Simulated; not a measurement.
## Moving the knobs of a GW run on GeS (Pnma)

Aim: change settings of a G0W0 run on GeS (Pnma) and see what moves.

Calculated with an electronic-structure code; G0W0 on PBE, plane waves, PAW.

## Step 1: The starting structure

The structure is orthorhombic, space group Pnma (No. 62). Conventional cell: a = 10.481 Å, b = 3.646 Å, c = 4.299 Å, α = 90.00°, β = 90.00°, γ = 90.00°. Nearest to Ge lie 3 S at 2.44 to 2.45 Å. Nearest to S lie 3 Ge at 2.44 to 2.45 Å. Farther neighbours and most contacts between anions are not listed.

The cell and positions come from the Crystallography Open Database and are kept as given unless a step says otherwise. The default PAW set here is soft_2. Its files were made with PBE.

## Step 2: The base run: 2×4×4 mesh, 490 empty bands, screening to 120 eV

Now the one-shot GW correction: screening in the RPA, then the self-energy of the levels asked for.

Input file input.yaml:

```yaml
crystal:
  lattice:
    - [10.481, 0.0, 0.0]
    - [0.0, 3.646, 0.0]
    - [0.0, 0.0, 4.299]
  atoms:
    - { symbol: Ge, position: [0.1221, 0.25, 0.1277] }
    - { symbol: Ge, position: [0.3779, 0.75, 0.6277] }
    - { symbol: Ge, position: [0.6221, 0.25, 0.3723] }
    - { symbol: Ge, position: [0.8779, 0.75, 0.8723] }
    - { symbol: S, position: [0.8495, 0.25, 0.5023] }
    - { symbol: S, position: [0.6505, 0.75, 0.0023] }
    - { symbol: S, position: [0.3495, 0.25, 0.9977] }
    - { symbol: S, position: [0.1505, 0.75, 0.4977] }
kpoints:
  mp_grid: { grid: [2, 4, 4] }
hamiltonian:
  xc: pbe
scf:
  occupations: { method: fixed }
gw:
  n_empty_bands: 490
  ecut_chi: 120
  qp_bands: [v2, c2]
  qp_kpoints: band_edges
  screening: { model: contour_deformation }
```

Launch:

```sh
dft run input.yaml --threads 2 --pin off --max-ram 92160MiB --backend cuda --events-out ev --progress --plain --runs-dir out --devices 1 --max-vram 13GiB  # rebuilt from the run's record
```

Numbers of over 12 decimals in the logs are rounded to 6 here.

Output:

```text
GPUs: using 1 of 1 available (devices: 1).
Engine: dft, x86_64-unknown-linux-gnu
Pseudopotentials: kind: paw
Pseudopotential: Ge, paw, valence charge 14, recommended cutoff 420 eV (normal), Ge.paw
Pseudopotential: S, paw, valence charge 6, recommended cutoff 420 eV (normal), S.paw
Functional definition: PBE
  parameter kappa = 0.804
  parameter beta = 0.066725
  exchange = pbe_x(kappa = kappa, mu = beta*pi^2/3)
  correlation = pbe_c(beta = beta)
device memory: the entry about to start is reckoned to put 1.7 GiB on a device that reports 63.3 GiB free (of which the cap on the GPU budget leaves the run 13.0 GiB)
GPU FFT provider: cuFFT
GPU libraries: cuBLAS 13.8.2, cuFFT 12.4.0, cuSOLVER 12.3.4
Crystal: 8 atoms, lattice volume = 164.281 Å³
Basis set: ecut = 420 eV, 3225 PW (Γ)
Bands: 48, of which v1, the nominal top of the filled ones, is band 40 counted from 1 (39 counted from 0)
Symmetry: 8 space group operations
Space group: Pnma (ITA 62), of the structure as read, at distance tolerance 5.5e-5 Å
k-points: 18 of 32
Non-local potential: Ge, projectors of the file, l = 0: 2, l = 1: 2, l = 2: 3, l = 3: 1
Non-local potential: S, projectors of the file, l = 0: 2, l = 1: 2, l = 2: 2
PAW form: soft (Blöchl's): semilocal exchange-correlation on the pseudo side does not see the compensation charge
PAW one-centre angular grid: Ge, 590 points (default); XC on 64 Gauss nodes
PAW one-centre angular grid: S, 110 points (default); XC on 64 Gauss nodes
Initial density: superposition of atomic densities (neutral atoms: chi_scale 0, normalization atom), corrected by the library's trained network
Initial wavefunctions: pseudopotential atomic-orbital guess
GPU buffer pool allocated for 54000 grid points (all kernels)
GPU transforms: local potential and band sums: pruned to the plane-wave sphere, on 72×25×30
Functional: x = pbe(κ = 0.804, μ = 0.219515), c = pbe(β = 0.066725)
SCF iter   1: F=—  HF=-20790.263277 eV  |F-HF|=—  |Δ(HF+E_count)|=         —  Δρ=1.66e-3  dr2=7.45e-3  ethr=1.77e-3  ⟨swp⟩=4.9  Hψ=2842  notcnv=0  defer=91
preconditioner: auto → Resta (q_TF=auto, 2.420 Å⁻¹)  ε∞=3.0  [insulator: Δε(μ)=1.106 eV  Ē_g=18.227 eV  n_scr=44 (ndim 8)  ℏωp=25.9 eV  f_vac=0.000  ε∞_Penn≈3.0]
SCF iter   2: F=—  HF=-20790.260384 eV  |F-HF|=—  |Δ(HF+E_count)|=   2.89e-3  Δρ=7.18e-4  dr2=7.38e-4  ethr=9.31e-6  ⟨swp⟩=2.3  Hψ=1306  notcnv=0  defer=103
SCF iter   3: F=—  HF=-20790.260783 eV  |F-HF|=—  |Δ(HF+E_count)|=   3.99e-4  Δρ=2.79e-4  dr2=8.75e-5  ethr=9.22e-7  ⟨swp⟩=2.0  Hψ=1138  notcnv=0  defer=102
SCF iter   4: F=—  HF=-20790.260886 eV  |F-HF|=—  |Δ(HF+E_count)|=   1.03e-4  Δρ=7.21e-5  dr2=6.84e-6  ethr=1.09e-7  ⟨swp⟩=2.0  Hψ=1528  notcnv=0  defer=63
[...]
E_xc         = -689.954077
  E_vxc        = -606.282673  (∫ρ·V_xc dr)
  E_paw        = -10461.817642  (= ΣΔE_a)
  E_vpaw       = -1236.530469  (= ΣTr[D̂ρ^β])
  E_aug_tail   = 0.001344  (compensation charges beyond the density's cutoff)
  E_ewald      = -6450.076537
  E_smearing   = -0.000000  (= −TS)
  E_closure    = 0.000000  (closes the sum)
  Σ components = -20790.260888   (vs F -20790.260888, Δ=0.00e0)
--- Band table (eV; the first three rows and the last of 18) ---
  k-point 0: bands = [... 36 lower, 5.9035, 6.7165, 6.7253, 7.5660, 8.6927, 10.1448, 10.3521, 10.6213, ... 4 higher]
  k-point 1: bands = [... 36 lower, 5.9501, 6.5244, 7.3105, 7.4823, 9.0925, 9.4677, 10.0258, 10.3660, ... 4 higher]
  k-point 2: bands = [... 36 lower, 6.6146, 6.6146, 7.3829, 7.3829, 9.3024, 9.3024, 10.1717, 10.1717, ... 4 higher]
  k-point 17: bands = [... 36 lower, 6.1299, 6.1299, 6.1299, 6.1299, 10.4090, 10.4090, 10.4090, 10.4090, ... 4 higher]
--- G₀W₀: contour deformation, 7 samples at zero and on the imaginary axis and 1 off it, 32 q-points, 490 empty bands' worth ---
  eigenvalues of the whole cell's RPA ε∞ on this k-mesh (on a slab, of 1 + 4πα/V) = 11.0567, 11.5853, 16.0281; static W/v taken at q = 0 is 0.080468
  bands read: the sum over 530 bands ends inside a degenerate multiplet in 3 slots, whose members it reads at an even weight; the widest, k=15: bands 529 to 532 (counted from 1) at 2/4 each
  gw.qp_kpoints: band_edges: 10 of 18 stored k-points solved, in 1 pass; an edge of the gap read off the rows below is read off those points alone
    valence top: of the k-points left out ik 10 came nearest to being solved in a further pass, in band 40 (counted from 1, as in the quasiparticle table): it holds the edge there only if its correction is more favourable than any solved in that band by at least 0.578 eV; those differ by 0.166 eV
    conduction bottom: of the k-points left out ik 7 came nearest to being solved in a further pass, in band 42 (counted from 1, as in the quasiparticle table): it holds the edge there only if its correction is more favourable than any solved in that band by at least 0.562 eV; those differ by 0.084 eV
    ik  band        ε_KS         Σx   Σc(E_QP)       V_xc       Z   E_QP_lin       E_QP  E_QP is
     0    39      6.7253   -16.7438     1.7411   -14.5697  0.7386     6.2885     6.2923  root
     0    40      7.5660   -17.0006     1.1886   -15.4705  0.7481     7.2229     7.2246  root
     0    41      8.6927    -8.5104    -3.6021   -12.1730  0.7743     8.7533     8.7532  root
     0    42     10.1448    -7.7734    -4.1203   -11.9632  0.7654    10.2144    10.2143  root
     1    39      7.3105   -16.8323     1.1547   -15.3388  0.7485     6.9700     6.9717  root
     1    40      7.4823   -17.0280     1.0977   -15.5942  0.7490     7.1446     7.1462  root
     1    41      9.0925    -8.4534    -3.7648   -12.3172  0.7716     9.1916     9.1914  root
     1    42      9.4677    -9.1418    -3.9197   -13.1848  0.7719     9.5912     9.5909  root
[...]
15    39      6.0847   -15.8776     1.4853   -13.9329  0.7421     5.6209     5.6253  root
    15    40      6.0847   -15.8776     1.4853   -13.9329  0.7421     5.6209     5.6253  root
    15    41      9.4021    -9.1269    -3.7927   -13.0221  0.7683     9.5047     9.5045  root
    15    42      9.4021    -9.1269    -3.7927   -13.0221  0.7683     9.5047     9.5045  root
[key lines of the parts left out:]
SCF converged after 6 iterations
Free energy (F): -20790.260888 eV
Fermi energy:    7.566036 eV
```

Elapsed: 30 s, on 1 × NVIDIA H100 80GB HBM3 (shared by 6 runs) with 2 threads of AMD EPYC 7R13 (Zen 3), shared host; peak memory 2.4 GiB.

Numbers from this step:

- bands summed: 530
- RPA ε∞ on this mesh (eigenvalues): 11.06, 11.59, 16.03
- plane waves in the screening matrix: 487
- q-points in the mesh: 32
- G0W0 gap on the mesh: 1.529 eV
- k of the valence top: 0, 0, 0
- k of the conduction bottom: 0, 0, 0
- starting gap on the mesh: 1.127 eV
- Z at the valence top: 0.7481
- Z at the conduction bottom: 0.7743
- least direct G0W0 gap on the computed points: 1.529 eV

The gap on the mesh goes from 1.13 eV to 1.53 eV, a correction of +0.40 eV. Between the two edge states, bare exchange in place of the xc potential would open the gap by 5.19 eV, and correlation takes back 4.79 eV.

## Step 3: Variant: low screening cutoff

input.yaml, as its differences from that of step 2:

```diff
@@ -22,3 +22,3 @@
   n_empty_bands: 490
-  ecut_chi: 120
+  ecut_chi: 40
   qp_bands: [v2, c2]
```

Output:

```text
GPUs: using 1 of 1 available (devices: 1).
[...]
GPU FFT provider: cuFFT
GPU libraries: cuBLAS 13.8.2, cuFFT 12.4.0, cuSOLVER 12.3.4
Crystal: 8 atoms, lattice volume = 164.281 Å³
Basis set: ecut = 420 eV, 3225 PW (Γ)
Bands: 48, of which v1, the nominal top of the filled ones, is band 40 counted from 1 (39 counted from 0)
Symmetry: 8 space group operations
[...]
k-points: 18 of 32
[...]
GPU buffer pool allocated for 54000 grid points (all kernels)
[...]
SCF iter   1: F=—  HF=-20790.263277 eV  |F-HF|=—  |Δ(HF+E_count)|=         —  Δρ=1.66e-3  dr2=7.45e-3  ethr=1.77e-3  ⟨swp⟩=4.9  Hψ=2842  notcnv=0  defer=91
[...]
SCF iter   6: F=-20790.260888 eV  HF=-20790.260888 eV  |F-HF|=8.83e-8  |Δ(HF+E_count)|=   5.79e-7  Δρ=7.03e-6  dr2=5.69e-8  ethr=1.25e-10  ⟨swp⟩=8.8  Hψ=2925  notcnv=0
SCF 1 converged in 6 iterations: F = -20790.260888 eV  dr2 = 5.69e-8
[...]
NSCF: frozen V_eff on 18 k-points
[...]
G₀W₀ screening: q 1/18
[... further progress lines ...]
SCF converged after 6 iterations
Free energy (F): -20790.260888 eV
[...]
Internal energy: -20790.260888 eV  (E = F + TS)
E sigma→0 (E₀):  -20790.260888 eV
Fermi energy:    7.566036 eV
[...]
--- Band table (eV; the first three rows and the last of 18) ---
  k-point 0: bands = [... 36 lower, 5.9035, 6.7165, 6.7253, 7.5660, 8.6927, 10.1448, 10.3521, 10.6213, ... 4 higher]
  k-point 1: bands = [... 36 lower, 5.9501, 6.5244, 7.3105, 7.4823, 9.0925, 9.4677, 10.0258, 10.3660, ... 4 higher]
  k-point 2: bands = [... 36 lower, 6.6146, 6.6146, 7.3829, 7.3829, 9.3024, 9.3024, 10.1717, 10.1717, ... 4 higher]
  k-point 17: bands = [... 36 lower, 6.1299, 6.1299, 6.1299, 6.1299, 10.4090, 10.4090, 10.4090, 10.4090, ... 4 higher]
[...]
0    39      6.7253   -16.7438     2.0706   -14.5697  0.7478     6.6216     6.6219  root
     0    40      7.5660   -17.0006     1.5814   -15.4705  0.7584     7.6173     7.6174  root
     0    41      8.6927    -8.5104    -3.3964   -12.1730  0.7790     8.9598     8.9589  root
     0    42     10.1448    -7.7734    -3.9564   -11.9632  0.7704    10.3792    10.3782  root
     1    39      7.3105   -16.8323     1.5380   -15.3388  0.7584     7.3550     7.3550  root
     1    40      7.4823   -17.0280     1.4980   -15.5942  0.7596     7.5464     7.5465  root
     1    41      9.0925    -8.4534    -3.5603   -12.3172  0.7765     9.3972     9.3960  root
     1    42      9.4677    -9.1418    -3.7014   -13.1848  0.7780     9.8111     9.8094  root
[...]
15    39      6.0847   -15.8776     1.8074   -13.9329  0.7493     5.9470     5.9474  root
    15    40      6.0847   -15.8776     1.8074   -13.9329  0.7493     5.9470     5.9474  root
    15    41      9.4021    -9.1269    -3.5762   -13.0221  0.7741     9.7225     9.7210  root
    15    42      9.4021    -9.1269    -3.5762   -13.0221  0.7741     9.7225     9.7210  root
```

It took 48 s on 1 × NVIDIA H100 80GB HBM3 (shared by 6 runs) with 2 threads; peak memory 1.9 GiB; 75 s of CPU time.

Against the base:

| setting | base | variant |
| --- | --- | --- |
| screening cutoff (eV) | 120 | 40 |

| quantity | variant | base |
| --- | --- | --- |
| starting gap on the mesh | 1.127 | 1.127 |
| G0W0 gap on the mesh | 1.342 | 1.529 |
| least direct G0W0 gap on the computed points | 1.342 | 1.529 |
| Z at the valence top | 0.758 | 0.748 |
| Z at the conduction bottom | 0.779 | 0.774 |

## Step 4: Variant: larger pair-density box

input.yaml, as its differences from that of step 3:

```diff
@@ -21,4 +21,4 @@
 gw:
-  n_empty_bands: 490
-  ecut_chi: 40
+  n_empty_bands: 373
+  ecut_chi: 100
   qp_bands: [v2, c2]
@@ -26 +26,2 @@
   screening: { model: contour_deformation }
+  ecutfock_ratio: 2
```

Output:

```text
GPUs: using 1 of 1 available (devices: 1).
[...]
GPU FFT provider: cuFFT
GPU libraries: cuBLAS 13.8.2, cuFFT 12.4.0, cuSOLVER 12.3.4
Crystal: 8 atoms, lattice volume = 164.281 Å³
Basis set: ecut = 420 eV, 3225 PW (Γ)
Bands: 48, of which v1, the nominal top of the filled ones, is band 40 counted from 1 (39 counted from 0)
Symmetry: 8 space group operations
[...]
k-points: 18 of 32
[...]
GPU buffer pool allocated for 54000 grid points (all kernels)
[...]
SCF iter   1: F=—  HF=-20790.263277 eV  |F-HF|=—  |Δ(HF+E_count)|=         —  Δρ=1.66e-3  dr2=7.45e-3  ethr=1.77e-3  ⟨swp⟩=4.9  Hψ=2842  notcnv=0  defer=91
[...]
SCF iter   6: F=-20790.260888 eV  HF=-20790.260888 eV  |F-HF|=8.83e-8  |Δ(HF+E_count)|=   5.79e-7  Δρ=7.03e-6  dr2=5.69e-8  ethr=1.25e-10  ⟨swp⟩=8.8  Hψ=2925  notcnv=0
SCF 1 converged in 6 iterations: F = -20790.260888 eV  dr2 = 5.69e-8
[...]
G₀W₀ screening: q 1/18
[... further progress lines ...]
SCF converged after 6 iterations
Free energy (F): -20790.260888 eV
[...]
Internal energy: -20790.260888 eV  (E = F + TS)
E sigma→0 (E₀):  -20790.260888 eV
Fermi energy:    7.566036 eV
[...]
--- Band table (eV; the first three rows and the last of 18) ---
  k-point 0: bands = [... 36 lower, 5.9035, 6.7165, 6.7253, 7.5660, 8.6927, 10.1448, 10.3521, 10.6213, ... 4 higher]
  k-point 1: bands = [... 36 lower, 5.9501, 6.5244, 7.3105, 7.4823, 9.0925, 9.4677, 10.0258, 10.3660, ... 4 higher]
  k-point 2: bands = [... 36 lower, 6.6146, 6.6146, 7.3829, 7.3829, 9.3024, 9.3024, 10.1717, 10.1717, ... 4 higher]
  k-point 17: bands = [... 36 lower, 6.1299, 6.1299, 6.1299, 6.1299, 10.4090, 10.4090, 10.4090, 10.4090, ... 4 higher]
[...]
0    39      6.7253   -16.7438     1.8171   -14.5697  0.7393     6.3658     6.3683  root
     0    40      7.5660   -17.0006     1.2778   -15.4705  0.7488     7.3129     7.3138  root
     0    41      8.6927    -8.5104    -3.5429   -12.1730  0.7744     8.8126     8.8123  root
     0    42     10.1448    -7.7734    -4.0666   -11.9632  0.7657    10.2682    10.2680  root
     1    39      7.3105   -16.8323     1.2421   -15.3388  0.7491     7.0582     7.0591  root
     1    40      7.4823   -17.0280     1.1886   -15.5942  0.7497     7.2363     7.2371  root
     1    41      9.0925    -8.4534    -3.7039   -12.3172  0.7718     9.2526     9.2523  root
     1    42      9.4677    -9.1418    -3.8518   -13.1848  0.7722     9.6595     9.6589  root
[...]
15    39      6.0847   -15.8776     1.5578   -13.9329  0.7424     5.6948     5.6978  root
    15    40      6.0847   -15.8776     1.5578   -13.9329  0.7424     5.6948     5.6978  root
    15    41      9.4021    -9.1269    -3.7263   -13.0221  0.7686     9.5714     9.5710  root
    15    42      9.4021    -9.1269    -3.7263   -13.0221  0.7686     9.5714     9.5710  root
```

Wall time 29 s (1 × NVIDIA H100 80GB HBM3 (shared by 6 runs) with 2 threads); peak memory 1.9 GiB; 43 s of CPU time.

The G0W0 gap on the mesh is 1.499 eV.

Against the base:

| setting | base | variant |
| --- | --- | --- |
| empty bands | 490 | 373 |
| screening cutoff (eV) | 120 | 100 |
| ecutfock ratio | - | 2 |

| quantity | variant | base |
| --- | --- | --- |
| starting gap on the mesh | 1.127 | 1.127 |
| G0W0 gap on the mesh | 1.499 | 1.529 |
| least direct G0W0 gap on the computed points | 1.499 | 1.529 |
| Z at the valence top | 0.749 | 0.748 |
| Z at the conduction bottom | 0.774 | 0.774 |

## Step 5: Outcome

```yaml
base: 1.53 eV, 30 s
low_screening_cutoff: 1.34 eV, 48 s
larger_pair_density_box: 1.50 eV, 29 s
```

What this shows: Low screening cutoff: the gap moves by −0.19 eV; such settings are too crude to quote. Larger pair-density box: the gap moves by −0.03 eV. The variant differs from the base in empty bands, screening cutoff and ecutfock ratio together, so the change can't be laid to one of them. All runs here use a coarse mesh and modest cutoffs; they test settings and are not final values. The 2×4×4 mesh is coarse for this cell (its supercell is 15 Å along the shortest edge). The RPA ε∞ on it, from the PBE start, is 11.06, 11.59 and 16.03; such meshes misread the long-range screening, most where the gap is narrow. The many-body steps are scalar-relativistic: spin-orbit coupling is not in them.

[Paths, hosts, dates, memory and timing lines, banners, echoed tables and standing remarks are left out of the program output.]

[Logs are printed without paths, hosts, clocks, repeated set-up lines and the standing remarks that a program may print on its own settings, such as how far it seeks lower states.]

[Runs of the session that timed out or met a known fault of the program may be left out.]

[Cells called generated may have been cut or substituted from an entry of the Crystallography Open Database or the Materials Project.]

[Hosts, paths, dates, database ids (printed as entryN), source tags and the programs' standing remarks are cut or masked in the printed files.]
